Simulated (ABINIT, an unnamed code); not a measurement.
**A GW chain in ABINIT: AgBr (Bromargyrite)**

How does a plane-wave GW calculation on AgBr (Bromargyrite) run from the first input to the gap?

Main program and level: ABINIT 10.8.3; PBE and many-body steps on it, plane waves.

## 1. The structure

It takes space group Fm-3m (No. 225, cubic). The conventional cell has a = 5.774 Å, b = 5.774 Å, c = 5.774 Å, α = 90.00°, β = 90.00°, γ = 90.00°. Nearest to Ag lie 6 Br at 2.89 Å. Nearest to Br lie 6 Ag at 2.89 Å. Farther neighbours and most contacts between anions are not listed.

Coordinates:

```cif
data_structure
_symmetry_space_group_name_H-M 'P 1'
_symmetry_Int_Tables_number 1
_cell_length_a 4.0832
_cell_length_b 4.0832
_cell_length_c 4.0832
_cell_angle_alpha 60.000
_cell_angle_beta 60.000
_cell_angle_gamma 60.000
_cell_volume 48.14
loop_
_atom_site_label
_atom_site_type_symbol
_atom_site_fract_x
_atom_site_fract_y
_atom_site_fract_z
_atom_site_occupancy
Ag1 Ag 0.00000 0.00000 0.00000 1
Br2 Br 0.50000 0.50000 0.50000 1
```

The cell and positions come from the Crystallography Open Database and are kept as given unless a step says otherwise.

## 2. Ground state

This step: ABINIT 10.8.3; DFT, PBE, plane waves, norm-conserving pseudopotentials.

The ground-state density comes first.

Input file run.abi:

```
acell 3*1.0 Angstrom
rprim 
  0.000000000000 2.887250000000 2.887250000000
  2.887250000000 0.000000000000 2.887250000000
  2.887250000000 2.887250000000 0.000000000000
ntypat 2
znucl 47 35
natom 2
typat 1 2
xred 
  0.000000000000 0.000000000000 0.000000000000
  0.500000000000 0.500000000000 0.500000000000
pp_dirpath "pseudos"
pseudos "Ag.upf, Br.upf"
ecut 37
ngkpt 6 6 6
nshiftk 1
shiftk 0 0 0
kptopt 1
chksymbreak 0
nband 18
occopt 1
tolvrs 1e-10
nstep 60
prtwf 0
optforces 0
optstress 0
indata_prefix "in"
outdata_prefix "out"
tmpdata_prefix "tmp"
```

Launch:

```
OMP_NUM_THREADS=1 mpirun -n 4 abinit run.abi > log
```

Numbers of over 12 decimals in the logs are rounded to 6 here.

Log:

```text
.Version 10.8.3 of ABINIT. v10.8.2 released Aug 2026.

 Symmetries : space group Fm -3 m (#225); Bravais cF (face-center cubic)
================================================================================
 Values of the parameters that define the memory need of the present run
     intxc =       0    ionmov =       0      iscf =       7    lmnmax =       6
     lnmax =       6     mgfft =      45  mpssoang =       3    mqgrid =    3001
     natom =       2  nloc_mem =       1    nspden =       1   nspinor =       1
    nsppol =       1      nsym =      48    n1xccc =    2501    ntypat =       2
    occopt =       1   xclevel =       2
-    mband =          18        mffmem =           1         mkmem =           4
       mpw =        3515          nfft =       91125          nkpt =          16
================================================================================
  Rough estimation (10% accuracy) of disk space for files :
================================================================================

--------------------------------------------------------------------------------
------------- Echo of variables that govern the present computation ------------
--------------------------------------------------------------------------------
 -outvars: echo values of preprocessed input variables --------
            acell      1.8897261259E+00  1.8897261259E+00  1.8897261259E+00 Bohr

      chksymbreak           0
             ecut      3.70000000E+01 Hartree
-          fftalg         312

              ixc     -101130
              kpt      0.00000000E+00  0.00000000E+00  0.00000000E+00
                       1.66666667E-01  0.00000000E+00  0.00000000E+00
                       3.33333333E-01  0.00000000E+00  0.00000000E+00
                       5.00000000E-01  0.00000000E+00  0.00000000E+00
                       1.66666667E-01  1.66666667E-01  0.00000000E+00
                       3.33333333E-01  1.66666667E-01  0.00000000E+00
                       5.00000000E-01  1.66666667E-01  0.00000000E+00
                      -3.33333333E-01  1.66666667E-01  0.00000000E+00
                      -1.66666667E-01  1.66666667E-01  0.00000000E+00
   [... 5 further rows ...]
                      -3.33333333E-01  3.33333333E-01  1.66666667E-01
                      -3.33333333E-01  5.00000000E-01  1.66666667E-01
         kptrlatt        6    0    0      0    6    0      0    0    6
          kptrlen      4.62966435E+01
P           mkmem           4
            natom           2
            nband          18
            ngfft          45      45      45
             nkpt          16
            nstep          60
             nsym          48
           ntypat           2
              occ      2.000000  2.000000  2.000000  2.000000  2.000000  2.000000
                       2.000000  2.000000  2.000000  2.000000  2.000000  2.000000
                       2.000000  0.000000  0.000000  0.000000  0.000000  0.000000
        optforces           0
        optstress           0
            prtwf           0
            rprim      0.0000000000E+00  2.8872500000E+00  2.8872500000E+00
[...]
spgroup         225

           tolvrs      1.00000000E-10

             xred      0.0000000000E+00  0.0000000000E+00  0.0000000000E+00
[...]
znucl       47.00000   35.00000

================================================================================

 chkinp: Checking input parameters for consistency.

================================================================================
== DATASET  1 ==================================================================
-   mpi_nproc: 4, omp_nthreads: 1 (-1 if OMP is not activated)

--- !DatasetInfo
iteration_state: {dtset: 1, }
dimensions: {natom: 2, nkpt: 16, mband: 18, nsppol: 1, nspinor: 1, nspden: 1, mpw: 3515, }
cutoff_energies: {ecut:  37.0, pawecutdg:  -1.0, }
electrons: {nelect:   2.60000000E+01, charge:   0.00000000E+00, occopt:   1.00000000E+00, tsmear:   1.00000000E-02, }

 Real(R)+Recip(G) space primitive vectors, cartesian coordinates (Bohr,Bohr^-1):
 R(1)=  0.0000000  5.4561118  5.4561118  G(1)= -0.0916404  0.0916404  0.0916404
 R(2)=  5.4561118  0.0000000  5.4561118  G(2)=  0.0916404 -0.0916404  0.0916404
 R(3)=  5.4561118  5.4561118  0.0000000  G(3)=  0.0916404  0.0916404 -0.0916404
 Unit cell volume ucvol=  3.2484768E+02 bohr^3
 Angles (23,13,12)=  6.00000000E+01  6.00000000E+01  6.00000000E+01 degrees

 getcut: wavevector=  0.0000  0.0000  0.0000  ngfft=  45  45  45
         ecut(hartree)=     37.000   => boxcut(ratio)=   2.08252

--- Pseudopotential description ------------------------------------------------
- Ag Generated using ONCVPSP code by D. R. Hamann
- 47.00000  19.00000  171031                  znucl, zion, pspdat
12 -101130 2 -1 1538                          pspcod,pspxc,lmax,lloc,mmax
     nproj     2     2     2
  pspatm : epsatm=   27.55768671
         --- l  ekb(1:nproj) -->
[...]
pspatm: atomic psp has been read  and splines computed

- Br Generated using ONCVPSP code by D. R. Hamann
- 35.00000   7.00000  171031                  znucl, zion, pspdat
12 -101130 2 -1 1098                          pspcod,pspxc,lmax,lloc,mmax
     nproj     2     2     2
  pspatm : epsatm=   11.64859065
         --- l  ekb(1:nproj) -->
[...]
2    2.589748    0.385882
 pspatm: atomic psp has been read  and splines computed

   1.01936321E+03                                ecore*ucvol(ha*bohr**3)
--------------------------------------------------------------------------------

_setup2: Arith. and geom. avg. npw (full set) are    3492.727    3492.710

================================================================================

--- !BeginCycle
iteration_state: {dtset: 1, }
solver: {iscf: 7, nstep: 60, nline: 4, wfoptalg: 0, }
tolerances: {tolvrs: 1.00E-10, }

     iter   Etot(hartree)      deltaE(h)  residm     vres2
 ETOT  1  -170.55367081920    -1.706E+02 2.277E-01 8.928E+01
 ETOT  2  -170.77179972360    -2.181E-01 5.234E-02 2.577E+01
 ETOT  3  -170.77456752246    -2.768E-03 9.878E-03 8.805E-01
 ETOT  4  -170.77474853043    -1.810E-04 2.697E-04 1.035E-01
 ETOT  5  -170.77475412196    -5.592E-06 2.135E-04 3.543E-03
 ETOT  6  -170.77475429010    -1.681E-07 1.401E-04 5.676E-04
 ETOT  7  -170.77475433908    -4.897E-08 1.123E-04 8.952E-07
 ETOT  8  -170.77475433915    -7.736E-11 6.452E-05 1.690E-08
 ETOT  9  -170.77475433914     1.137E-11 5.126E-05 9.343E-11

 At SCF step    9       vres2   =  9.34E-11 < tolvrs=  1.00E-10 =>converged.

--- !ResultsGS
iteration_state: {dtset: 1, }
comment   : Summary of ground state results
lattice_vectors:
- [  0.0000000,   5.4561118,   5.4561118, ]
- [  5.4561118,   0.0000000,   5.4561118, ]
- [  5.4561118,   5.4561118,   0.0000000, ]
lattice_lengths: [   7.71611,    7.71611,    7.71611, ]
lattice_angles: [ 60.000,  60.000,  60.000, ] # degrees, (23, 13, 12)
lattice_volume:   3.2484768E+02
convergence: {deltae:  1.137E-11, res2:  9.343E-11, residm:  5.126E-05, diffor:  0.000E+00, }
etotal    :  -1.70774754E+02
entropy   :   0.00000000E+00
fermie    :   1.71325998E-01
cartesian_stress_tensor: null
pressure_GPa: null
xred      :
- [  0.0000E+00,   0.0000E+00,   0.0000E+00, Ag]
- [  5.0000E-01,   5.0000E-01,   5.0000E-01, Br]
cartesian_forces: null
force_length_stats: {min: null, max: null, mean: null, }

 Integrated electronic density in atomic spheres:
 ------------------------------------------------
 Atom  Sphere_radius  Integrated_density
    1        2.00000         16.40320830
    2        2.00000          4.19234767
================================================================================

 ----iterations are completed or convergence reached----

 Mean square residual over all n,k,spin=   17.826E-08; max=  51.263E-06
 reduced coordinates (array xred) for    2 atoms
       0.000000000000      0.000000000000      0.000000000000
       0.500000000000      0.500000000000      0.500000000000
 rms dE/dt=  0.0000E+00; max dE/dt=  0.0000E+00; dE/dt below (all hartree)
    1       0.000000000000      0.000000000000      0.000000000000
    2       0.000000000000      0.000000000000      0.000000000000

 cartesian coordinates (angstrom) at end:
    1      0.000000     0.000000     0.000000
    2      2.887250     2.887250     2.887250
 length scales=  1.889726125908  1.889726125908  1.889726125908 bohr
              =  1.000000000000  1.000000000000  1.000000000000 angstroms
 prteigrs : about to open file out_EIG
 Fermi (or HOMO) energy (hartree) =   0.17133   Average Vxc (hartree)=  -0.36970
 Eigenvalues (hartree) for nkpt=  16  k points:
 kpt#   1, nband= 18, wtk=  0.00463, kpt=  0.0000  0.0000  0.0000 (reduced coord)
  -3.13926   -1.79869   -1.79869   -1.79869   -0.37877    0.07132    0.07132    0.07132
   0.07133    0.07133    0.10269    0.10269    0.10269    0.19618    0.53633    0.53633
   0.53633    0.58355
 prteigrs : prtvol=0 or 1, do not print more k-points.

--- !EnergyTerms
iteration_state     : {dtset: 1, }
comment             : Components of total free energy in Hartree
kinetic             :  5.76890731150924E+01
hartree             :  5.25853306808637E+01
xc                  : -2.83645811271828E+01
Ewald energy        : -9.94143125350049E+01
psp_core            :  3.13797289705744E+00
local_psp           : -1.56571385305273E+02
non_local_psp       :  1.63147935305799E-01
total_energy        : -1.70774754339142E+02
total_energy_eV     : -4.64701780138490E+03
band_energy         : -1.66197525756760E+01

== END DATASET(S) ==============================================================
================================================================================

 -outvars: echo values of variables after computation  --------
           etotal     -1.7077475434E+02
            nband          18
             nkpt          16
          spgroup         225
 [... the other variables as echoed above ...]

 Calculation completed.
```

Elapsed: 9.8 s, on 4 MPI ranks of Arm Neoverse V2, shared host; peak memory 0.35 GiB.

Numbers from this step:

```yaml
total_energy: -4647.0178 eV
gap: 0.6762 eV
k_of_the_valence_top: 0.5, 0, 0
k_of_the_conduction_bottom: 0, 0, 0
least_direct_gap: 2.544 eV
```

The gap is indirect, with the least direct gap 1.87 eV higher.

(Continued in part 2 of 3.)

[Paths, hosts, dates, memory and timing lines, banners, echoed tables and standing remarks are left out of the program output.]

[Logs are printed without paths, hosts, clocks, repeated set-up lines and the standing remarks that a program may print on its own settings, such as how far it seeks lower states.]

[Runs of the session that timed out or met a known fault of the program may be left out.]

[Hosts, paths, dates, database ids (printed as entryN), source tags and the programs' standing remarks are cut or masked in the printed files.]

[G0W0 gaps are taken among the corrected bands and points alone; a level outside them can change the order at an edge.]

[Where the unnamed code stands beside ABINIT at settings called matched, ABINIT's density can come from a denser mesh and the files from another edition; pairs whose starting gaps differed by over 0.03 eV were left out, so agreement reads better than it is.]
